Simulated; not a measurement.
## Ga_Si in SiO2 (P3_121), charge −1

How does the lattice of SiO2 (P3_121) respond to Ga_Si at charge −1, and which states lie at the filling edge? The model is a cell of 72 host atoms with 1 Si taken out and 1 Ga put in.

Calculated with an electronic-structure code; plane-wave PAW DFT, r2SCAN; relaxation and single points of a defect supercell at fixed charge in a uniform background.

### 1. The structure

The cell holds 72 atoms: 23 Si, 48 O and 1 Ga. Cell: a = 9.842 Å, b = 9.842 Å, c = 10.833 Å, α = 90.0°, β = 90.0°, γ = 120.0°. It derives from SiO2 (space group P3_121). Nearest the centre at fractional (0.266, 0.266, 0.500): Ga10 at 0.00 Å, O9 at 1.61 Å, O14 at 1.61 Å, O16 at 1.62 Å, O4 at 1.62 Å, Si30 at 3.06 Å, Si38 at 3.06 Å, Si12 at 3.06 Å. The cell carries charge −1.

Coordinates:

```xyz
72
Lattice="9.8422 0.0000 0.0000 -4.9211 8.5236 0.0000 0.0000 0.0000 10.8331" Properties=species:S:1:pos:R:3 pbc="T T T"
Si    1.3066    2.2631    0.0000
Si   -1.1539    1.9987    3.6110
Si    2.3079    0.0000    1.8055
O     0.3072    1.7610    4.2497
O     0.7818    3.6474    0.6387
O    -1.0891    3.1152    2.4442
O     1.3715    1.1466    1.1668
O     3.2424    0.6144    2.9723
O     2.7678    2.5008    4.7778
Ga    1.3066    2.2631    5.4165
Si   -1.1539    1.9987    9.0276
Si    2.3079    0.0000    7.2220
O     0.3072    1.7610    9.6663
O     0.7818    3.6474    6.0552
O    -1.0891    3.1152    7.8608
O     1.3715    1.1466    6.5833
O     3.2424    0.6144    8.3889
O     2.7678    2.5008   10.1944
Si   -1.1539    6.5249    0.0000
Si   -3.6145    6.2605    3.6110
Si   -0.1527    4.2618    1.8055
O    -2.1533    6.0228    4.2497
O    -1.6787    7.9092    0.6387
O    -3.5496    7.3770    2.4442
O    -1.0891    5.4084    1.1668
O     0.7818    4.8762    2.9723
O     0.3072    6.7626    4.7778
Si   -1.1539    6.5249    5.4165
Si   -3.6145    6.2605    9.0276
Si   -0.1527    4.2618    7.2220
O    -2.1533    6.0228    9.6663
O    -1.6787    7.9092    6.0552
O    -3.5496    7.3770    7.8608
O    -1.0891    5.4084    6.5833
O     0.7818    4.8762    8.3889
O     0.3072    6.7626   10.1944
Si    6.2277    2.2631    0.0000
Si    3.7672    1.9987    3.6110
Si    7.2290    0.0000    1.8055
O     5.2283    1.7610    4.2497
O     5.7029    3.6474    0.6387
O     3.8320    3.1152    2.4442
O     6.2926    1.1466    1.1668
O     8.1635    0.6144    2.9723
O     7.6889    2.5008    4.7778
Si    6.2277    2.2631    5.4165
Si    3.7672    1.9987    9.0276
Si    7.2290    0.0000    7.2220
O     5.2283    1.7610    9.6663
O     5.7029    3.6474    6.0552
O     3.8320    3.1152    7.8608
O     6.2926    1.1466    6.5833
O     8.1635    0.6144    8.3889
O     7.6889    2.5008   10.1944
Si    3.7672    6.5249    0.0000
Si    1.3066    6.2605    3.6110
Si    4.7684    4.2618    1.8055
O     2.7678    6.0228    4.2497
O     3.2424    7.9092    0.6387
O     1.3715    7.3770    2.4442
O     3.8320    5.4084    1.1668
O     5.7029    4.8762    2.9723
O     5.2283    6.7626    4.7778
Si    3.7672    6.5249    5.4165
Si    1.3066    6.2605    9.0276
Si    4.7684    4.2618    7.2220
O     2.7678    6.0228    9.6663
O     3.2424    7.9092    6.0552
O     1.3715    7.3770    7.8608
O     3.8320    5.4084    6.5833
O     5.7029    4.8762    8.3889
O     5.2283    6.7626   10.1944
```

Known beforehand: the electronic dielectric constant, (2.49, 2.49, 2.52), and the static one, (4.64, 4.64, 4.86), computed on the host (DFPT, PBEsol, on the r2SCAN cell), and a cell off the functional's own equilibrium shifts the ionic part.

The cell's shortest repeat is 9.8 Å.

### 2. Relaxation, r2SCAN

Random displacements of about 0.05 Å break the site symmetry at the start, so that the relaxation can reach a distorted minimum if there is one. Forces are taken at one point at (¼, ¼, ¼). The cell holds 1 electron more than the neutral one, with a uniform background that keeps it neutral on the whole.

File qm1.relax/input.yaml:

```yaml
crystal:
  lattice:
    - [4.92110207, 0.0, 0.0]
    - [-2.46055103, 4.2617994, 0.0]
    - [0.0, 0.0, 5.41653476]
  atoms:
    - { symbol: Si, position: [0.53102872, 0.53102872, 0.0] }
    - { symbol: Si, position: [0.0, 0.46897128, 0.66666667] }
    - { symbol: Si, position: [0.46897128, 0.0, 0.33333333] }
    - { symbol: O, position: [0.26903805, 0.413213, 0.78458424] }
    - { symbol: O, position: [0.586787, 0.85582505, 0.11791757] }
    - { symbol: O, position: [0.14417495, 0.73096195, 0.4512509] }
    - { symbol: O, position: [0.413213, 0.26903805, 0.21541576] }
    - { symbol: O, position: [0.73096195, 0.14417495, 0.5487491] }
    - { symbol: O, position: [0.85582505, 0.586787, 0.88208243] }
  supercell: [2, 2, 2]
  defects: [{ substitution: { at: 9, symbol: Ga } }]
total_charge: -1
basis:
  ecutwfc: 500
  xc_grid: 2
hamiltonian:
  xc: r2scan
  pseudopotentials: { kind: paw, paw: { folder: soft_1 } }
kpoints:
  mp_grid: { grid: [1, 1, 1], shift: [0.25, 0.25, 0.25] }
scf:
  occupations: { method: fixed }
  max_iter: 80
output:
  forces: true
  charged_corrections: { epsilon: [2.49, 2.49, 2.52], static_epsilon: [4.64, 4.64, 4.86] }
relax:
  f_tol: 0.02
  max_steps: 80
  random_displacement: { amplitude: 0.05, seed: 5024 }
checkpoint:
  write: "../qm1.relax.run"
  compress: false
  write_wavefunctions: true
  write_every: 100000
```

Launch:

```bash
$ dft run input.yaml --threads 8 --pin off --max-ram 22609MiB --backend cpu --events-out ev --progress --plain --runs-dir out
```

Numbers of over 12 decimals in the logs are rounded to 6 here.

Log:

```text
[... repeated set-up lines and file paths are left out, and long positions are rounded to six places ...]
Engine: dft, aarch64-unknown-linux-gnu
Pseudopotentials: kind: paw
Pseudopotential: Si, paw, valence charge 4, recommended cutoff 500 eV (meta_gga), soft_1/Si.paw
Pseudopotential: O, paw, valence charge 6, recommended cutoff 500 eV (meta_gga), soft_1/O.paw
Pseudopotential: Ga, paw, valence charge 13, recommended cutoff 500 eV (meta_gga), soft_1/Ga.paw
Functional definition: r2SCAN
  parameter k0 = 0.174
  parameter k1 = 0.065
  parameter a1 = 4.9479
  exchange = r2scan_x(k0 = k0, k1 = k1, a1 = a1)
  correlation = r2scan_c
Crystal: 72 atoms, lattice volume = 908.797 Å³
Basis set: ecut = 500 eV, 23025 PW (Γ), exchange–correlation on 144×144×160 points (8 copies of the dense FFT grid, shifted against one another)
Bands: 269, of which v1, the nominal top of the filled ones, is band 197 counted from 1 (196 counted from 0)
Symmetry: 1 space group operations
k-points: 1
Non-local potential: Si, projectors of the file, l = 0: 2, l = 1: 2, l = 2: 1
Non-local potential: O, projectors of the file, l = 0: 2, l = 1: 2, l = 2: 1
Non-local potential: Ga, projectors of the file, l = 0: 2, l = 1: 2, l = 2: 3, l = 3: 1
PAW form: soft (Blöchl's): semilocal exchange-correlation on the pseudo side does not see the compensation charge
PAW frozen core: Si, regenerated for the run's functional (the file was generated under x = pbe(κ = 0.804, μ = 0.219515), c = pbe(β = 0.066725))
PAW frozen core: O, regenerated for the run's functional (the file was generated under x = pbe(κ = 0.804, μ = 0.219515), c = pbe(β = 0.066725))
PAW frozen core: Ga, regenerated for the run's functional (the file was generated under x = pbe(κ = 0.804, μ = 0.219515), c = pbe(β = 0.066725))
PAW one-centre angular grid: Si, 302 points (default); XC on 160 Gauss nodes
PAW one-centre angular grid: O, 302 points (default); XC on 160 Gauss nodes
PAW one-centre angular grid: Ga, 590 points (default); XC on 160 Gauss nodes
Initial density: superposition of atomic densities (chi_scale 0.1, normalization cell, long waves kept (reshape's long-wave potential 0.37 eV rms))
Initial wavefunctions: pseudopotential atomic-orbital guess
Functional: x = r2scan, c = r2scan; τ floored in thin density (d = 2e-4 eV/Å³)
SCF iter   1: F=—  HF=-45889.985598 eV  |F-HF|=—  |Δ(HF+E_count)|=         —  Δρ=1.28e-1  dr2=1.42e2  dr2_τ=1.60e1  ethr=3.10e-3  ⟨swp⟩=5.0  Hψ=935  notcnv=0  defer=70
preconditioner: auto → Resta (q_TF=auto, 2.374 Å⁻¹)  ε∞=2.6  [insulator: Δε(μ)=8.044 eV  Ē_g=19.526 eV  n_scr=212 (ndim 8)  ℏωp=24.4 eV  f_vac=0.005  ε∞_Penn≈2.6]
SCF iter   2: F=—  HF=-45856.875766 eV  |F-HF|=—  |Δ(HF+E_count)|=    3.31e1  Δρ=4.44e-2  dr2=1.06e1  dr2_τ=2.68e0  ethr=3.10e-3  ⟨swp⟩=3.0  Hψ=626  notcnv=0  defer=68
SCF iter   3: F=—  HF=-45858.993369 eV  |F-HF|=—  |Δ(HF+E_count)|=    2.12e0  Δρ=2.12e-2  dr2=2.59e0  dr2_τ=1.64e-1  ethr=2.69e-3  ⟨swp⟩=3.0  Hψ=283  notcnv=0  defer=69
SCF iter   4: F=—  HF=-45859.245237 eV  |F-HF|=—  |Δ(HF+E_count)|=   2.52e-1  Δρ=2.84e-3  dr2=4.61e-2  dr2_τ=5.80e-3  ethr=6.58e-4  ⟨swp⟩=3.0  Hψ=432  notcnv=0  defer=70
SCF iter   5: F=—  HF=-45859.264995 eV  |F-HF|=—  |Δ(HF+E_count)|=   1.98e-2  Δρ=1.71e-3  dr2=1.84e-2  dr2_τ=2.30e-3  ethr=1.17e-5  ⟨swp⟩=3.0  Hψ=474  notcnv=0  defer=70
SCF iter   6: F=—  HF=-45859.261114 eV  |F-HF|=—  |Δ(HF+E_count)|=   3.88e-3  Δρ=2.44e-4  dr2=4.69e-4  dr2_τ=5.53e-5  ethr=4.67e-6  ⟨swp⟩=2.0  Hψ=372  notcnv=0  defer=70
SCF iter   7: F=—  HF=-45859.262099 eV  |F-HF|=—  |Δ(HF+E_count)|=   9.85e-4  Δρ=1.14e-4  dr2=7.48e-5  dr2_τ=4.20e-6  ethr=1.19e-7  ⟨swp⟩=2.0  Hψ=385  notcnv=0  defer=70
SCF iter   8: F=—  HF=-45859.262130 eV  |F-HF|=—  |Δ(HF+E_count)|=   3.06e-5  Δρ=3.82e-5  dr2=1.08e-5  dr2_τ=1.06e-6  ethr=1.90e-8  ⟨swp⟩=2.0  Hψ=356  notcnv=0  defer=70
SCF iter   9: F=-45859.262132 eV  HF=-45859.262132 eV  |F-HF|=4.18e-8  |Δ(HF+E_count)|=   2.48e-6  Δρ=1.30e-5  dr2=1.33e-6  dr2_τ=8.82e-8  ethr=2.54e-9  ⟨swp⟩=4.0  Hψ=816  notcnv=0
SCF 1 converged in 9 iterations: F = -45859.262132 eV  dr2 = 1.33e-6
  greatest PAW one-centre occupation: 0.996 electrons in one spin orbital (limit 2), on the Ga atom at site 9 (counted from 0), in its partial waves of l = 2
relax step   1: F+E_penalty+E_count = -45859.26213219 eV  Δ(F+E_penalty+E_count) = +0.000e0 eV  max|allowed force component| = 1.136e1 eV/Å  Δτ_max = 0.0000 Å  (9 SCF iters, dr2 threshold 1.00e-5 eV, accepted)
[... the SCF cycles and remarks between the steps are left out from here to the last step ...]
relax step   2: F+E_penalty+E_count = -45862.90796565 eV  Δ(F+E_penalty+E_count) = -3.646e0 eV  max|allowed force component| = 4.652e0 eV/Å  Δτ_max = 0.1159 Å  (6 SCF iters, dr2 threshold 1.00e-4 eV, accepted)
relax step   3: F+E_penalty+E_count = -45864.81658483 eV  Δ(F+E_penalty+E_count) = -1.909e0 eV  max|allowed force component| = 9.773e-1 eV/Å  Δτ_max = 0.2000 Å  (6 SCF iters, dr2 threshold 1.00e-4 eV, accepted)
relax step   4: F+E_penalty+E_count = -45864.96621838 eV  Δ(F+E_penalty+E_count) = -1.496e-1 eV  max|allowed force component| = 1.580e-1 eV/Å  Δτ_max = 0.1108 Å  (6 SCF iters, dr2 threshold 5.97e-5 eV, accepted)
relax step   5: F+E_penalty+E_count = -45864.97321146 eV  Δ(F+E_penalty+E_count) = -6.993e-3 eV  max|allowed force component| = 5.039e-2 eV/Å  Δτ_max = 0.0284 Å  (7 SCF iters, dr2 threshold 1.56e-6 eV, accepted)
SCF iter   1: F=—  HF=-45864.972139 eV  |F-HF|=—  |Δ(HF+E_count)|=         —  Δρ=5.64e-4  dr2=1.89e-3  dr2_τ=2.51e-2  ethr=5.09e-6  ⟨swp⟩=5.0  Hψ=607  notcnv=0  defer=70
SCF iter   2: F=—  HF=-45864.973223 eV  |F-HF|=—  |Δ(HF+E_count)|=   1.08e-3  Δρ=3.37e-4  dr2=7.42e-4  dr2_τ=3.21e-5  ethr=4.81e-7  ⟨swp⟩=2.0  Hψ=457  notcnv=0  defer=70
SCF iter   3: F=—  HF=-45864.973115 eV  |F-HF|=—  |Δ(HF+E_count)|=   1.08e-4  Δρ=1.31e-4  dr2=9.89e-5  dr2_τ=1.78e-5  ethr=1.88e-7  ⟨swp⟩=2.0  Hψ=383  notcnv=0  defer=69
SCF iter   4: F=—  HF=-45864.973849 eV  |F-HF|=—  |Δ(HF+E_count)|=   7.34e-4  Δρ=5.17e-5  dr2=1.26e-5  dr2_τ=1.34e-6  ethr=2.51e-8  ⟨swp⟩=2.0  Hψ=329  notcnv=0  defer=68
SCF iter   5: F=—  HF=-45864.973852 eV  |F-HF|=—  |Δ(HF+E_count)|=   3.01e-6  Δρ=1.47e-5  dr2=1.80e-6  dr2_τ=2.67e-7  ethr=3.19e-9  ⟨swp⟩=2.0  Hψ=366  notcnv=0  defer=68
SCF iter   6: F=—  HF=-45864.973852 eV  |F-HF|=—  |Δ(HF+E_count)|=   2.44e-7  Δρ=5.35e-6  dr2=1.98e-7  dr2_τ=1.50e-8  ethr=4.58e-10  ⟨swp⟩=2.0  Hψ=372  notcnv=0  defer=68
SCF iter   7: F=-45864.973852 eV  HF=-45864.973852 eV  |F-HF|=1.67e-8  |Δ(HF+E_count)|=   3.67e-8  Δρ=2.02e-6  dr2=2.82e-8  dr2_τ=2.91e-9  ethr=2.54e-11  ⟨swp⟩=5.0  Hψ=821  notcnv=0
SCF 6 converged in 7 iterations: F = -45864.973852 eV  dr2 = 2.82e-8
relax step   6: F+E_penalty+E_count = -45864.97385159 eV  Δ(F+E_penalty+E_count) = -6.401e-4 eV  max|allowed force component| = 7.272e-3 eV/Å  Δτ_max = 0.0088 Å  (7 SCF iters, accepted)
NSCF: frozen V_eff on 1 k-points
the band table was solved once a step of the walk had ended and its energy, with any forces and stress, was formed, with the checks that follow a solve (1411 applications of the Hamiltonian). They found nothing against the state; [...]
iter 1 solved again at ethr=7.20e-12 eV; its pass at ethr=3.10e-3 eV (dr2=2.83e-8 eV) is discarded
SCF iter   1: F=—  HF=-45864.973852 eV  |F-HF|=—  |Δ(HF+E_count)|=         —  Δρ=2.02e-6  dr2=2.81e-8  dr2_τ=2.91e-9  ethr=7.20e-12  ⟨swp⟩=1.0  Hψ=749  notcnv=0
SCF iter   2: F=-45864.973852 eV  HF=-45864.973852 eV  |F-HF|=2.18e-11  |Δ(HF+E_count)|=   5.20e-9  Δρ=6.02e-7  dr2=3.36e-9  dr2_τ=5.06e-10  ethr=7.14e-12  ⟨swp⟩=4.0  Hψ=749  notcnv=0
SCF 7 converged in 2 iterations: F = -45864.973852 eV  dr2 = 3.36e-9
NSCF: frozen V_eff on 1 k-points
the band table was solved once a step of the walk had ended and its energy, with any forces and stress, was formed, with the checks that follow a solve (944 applications of the Hamiltonian). They found nothing against the state; [...]
SCF converged after 2 iterations
Free energy (F): -45864.973852 eV
Harris-Foulkes:  -45864.973852 eV  (|F-HF|=2.18e-11)
Internal energy: -45864.973852 eV  (E = F + TS)
E sigma→0 (E₀):  -45864.973852 eV
Fermi energy:    2.583969 eV
--- Per-component energies (eV) ---
  E_band       = -1984.147272
  E_kinetic    = 9475.872267
  E_local      = -25383.492271  (includes V_loc(G=0)·N_el)
  E_nonlocal   = 2889.637083
  E_hartree    = 9795.168164
  E_xc         = -4732.885384
  E_vxc        = -6238.377560  (∫ρ·V_xc dr)
  E_paw        = -21902.744389  (= ΣΔE_a)
  E_vpaw       = -2708.204872  (= ΣTr[D̂ρ^β])
  E_aug_tail   = 0.013652  (compensation charges beyond the density's cutoff)
  E_vtau       = 390.068064  (kinetic-family band-sum trace: ∫τ·v_τ [+ j·A + Jᵃ·Aᵃ] dr)
  E_ewald      = -16002.598772
  E_core_change = -3.944201  (= ΣΔE_core)
  E_smearing   = -0.000000  (= −TS)
  E_closure    = -0.000000  (closes the sum)
  E_deformation_potential = -11.906060  (in the stress; not in F)
  Σ components = -45864.973852   (vs F -45864.973852, Δ=0.00e0)
--- Forces (eV/Å), atoms counted from 1 ---
  atom   1  Si    -0.00220089     0.00036756    -0.00509226
  atom   2  Si    -0.00294167     0.00111898     0.00286129
  [... 1 atom left out ...]
  atom   4  O      0.00722460     0.00166922    -0.00032146
  [... 4 atoms left out ...]
  atom   9  O      0.00513857    -0.00032303    -0.00397984
  atom  10  Ga    -0.00167989    -0.00271910     0.00149894
  [... 1 atom left out ...]
  atom  12  Si    -0.00028542    -0.00145581    -0.00064060
  [... 1 atom left out ...]
  atom  14  O     -0.00197730     0.00174331     0.00191622
  [... 1 atom left out ...]
  atom  16  O     -0.00169116     0.00229761    -0.00072474
  [... 13 atoms left out ...]
  atom  30  Si     0.00189707    -0.00244291    -0.00260885
  [... 1 atom left out ...]
  atom  32  O      0.00231182    -0.00302974     0.00120700
  [... 5 atoms left out ...]
  atom  38  Si    -0.00167182     0.00037101     0.00582623
  [... 34 atoms left out ...]
  max |Σ_I F_I| component: 1.23e-3 eV/Å
--- Charged-cell corrections in eV (Makov–Payne, q = -1.000 e, ε = [4.640, 4.640, 4.860]) ---
  F (periodic)     = -45864.973852  (uncorrected; the corrections below are reported, never added to it)
  E_corr1          = +0.447975  (monopole, q²α_M/2ε̄L, of the cell on which ε is isotropic)
  F Makov-Payne    = -45864.525877  (F + E_corr1; no measured alignment; for a localised charge, not one spread in a band: unchecked)
  no potential alignment in this run, which stands beside a crystal: run the host's input off dft write-host-input, and read the two finished runs by dft place-levels (neither reads a slab, a wire or a sheet, whose cell leaves a vacuum)
--- Band table (eV) ---
  k-point 0: bands = ["-18.2127", "-18.0550", "-18.0315", "-17.9860", [... 261 left out ...] "14.9417", "15.0242", "15.0319", "15.1094"]
--- Relaxed structure (6 steps of the walk, 6 accepted, 0 SCFs on fresh bases) ---
  F+E_penalty+E_count = -45864.97385159 eV   max|allowed force component| = 7.272e-3 eV/Å
  atoms:
    - { symbol: Si, position: [0.268963, 0.268899, -0.000562] }
    - { symbol: Si, position: [0.004548, 0.230244, 0.329057] }
    [... 1 atom left out ...]
    - { symbol: O, position: [0.139963, 0.198862, 0.371517] }
    [... 4 atoms left out ...]
    - { symbol: O, position: [0.461982, 0.302689, 0.447409] }
    - { symbol: Ga, position: [0.276443, 0.276474, 0.499473] }
    [... 1 atom left out ...]
    - { symbol: Si, position: [0.230406, 0.004662, 0.669906] }
    [... 1 atom left out ...]
    - { symbol: O, position: [0.302717, 0.462085, 0.551433] }
    [... 1 atom left out ...]
    - { symbol: O, position: [0.199185, 0.140246, 0.627609] }
    [... 13 atoms left out ...]
    - { symbol: Si, position: [0.235243, 0.511361, 0.664515] }
    [... 1 atom left out ...]
    - { symbol: O, position: [0.290156, 0.938553, 0.556423] }
    [... 5 atoms left out ...]
    - { symbol: Si, position: [0.511227, 0.235132, 0.334363] }
    [... 34 atoms left out ...]
```

Run time: 2.5 min. Hardware: 8 threads of Arm Neoverse V2, shared host; peak memory 2.2 GiB; 10 min of CPU time.

Relaxation path:

| step | energy less that of the first step (eV) | largest force component (eV/Å) |
| --- | --- | --- |
| 1 | 0.0000 | 11.3582 |
| 2 | -3.6458 | 4.6523 |
| 3 | -5.5545 | 0.9773 |
| 4 | -5.7041 | 0.1580 |
| 5 | -5.7111 | 0.0504 |
| 6 | -5.7117 | 0.0073 |

The atoms that moved most (Å, from the sites as typed, ahead of the random displacement, the mean shift of all atoms taken out):

| atom | dx | dy | dz | length |
| --- | --- | --- | --- | --- |
| O14 | -0.079 | 0.286 | -0.076 | 0.306 |
| O9 | 0.287 | 0.074 | 0.075 | 0.305 |
| O16 | -0.104 | 0.044 | 0.222 | 0.249 |
| O4 | 0.089 | -0.071 | -0.219 | 0.247 |
| O34 | -0.106 | 0.135 | 0.117 | 0.208 |
| O40 | 0.170 | -0.025 | -0.117 | 0.207 |
| O32 | -0.087 | 0.086 | -0.022 | 0.124 |
| O45 | 0.117 | -0.033 | 0.021 | 0.123 |

The largest force component ends at 0.0073 eV/Å, within the tolerance of 0.02 eV/Å. The energy fell by 5.71 eV, counted from the randomly displaced start.

Neighbours of Ga10 at the end:

| atom | distance (Å) |
| --- | --- |
| O9 | 1.802 |
| O14 | 1.802 |
| O4 | 1.812 |
| O16 | 1.812 |
| Si2 | 3.092 |
| Si12 | 3.092 |
| Si30 | 3.105 |
| Si38 | 3.106 |

[end of part 1 of 2]

[Logs are printed without paths, hosts, clocks, repeated set-up lines and the standing remarks that a program may print on its own settings, such as how far it seeks lower states.]

[Hosts, paths, dates, database ids (printed as entryN), source tags and the programs' standing remarks are cut or masked in the printed files.]

[A defect's name tells the site on which it was built; relaxed atoms can leave that site.]

[For some hosts the program warned that the k-mesh of the response run may be too coarse for force constants and the static dielectric constant; such warnings are not shown here.]
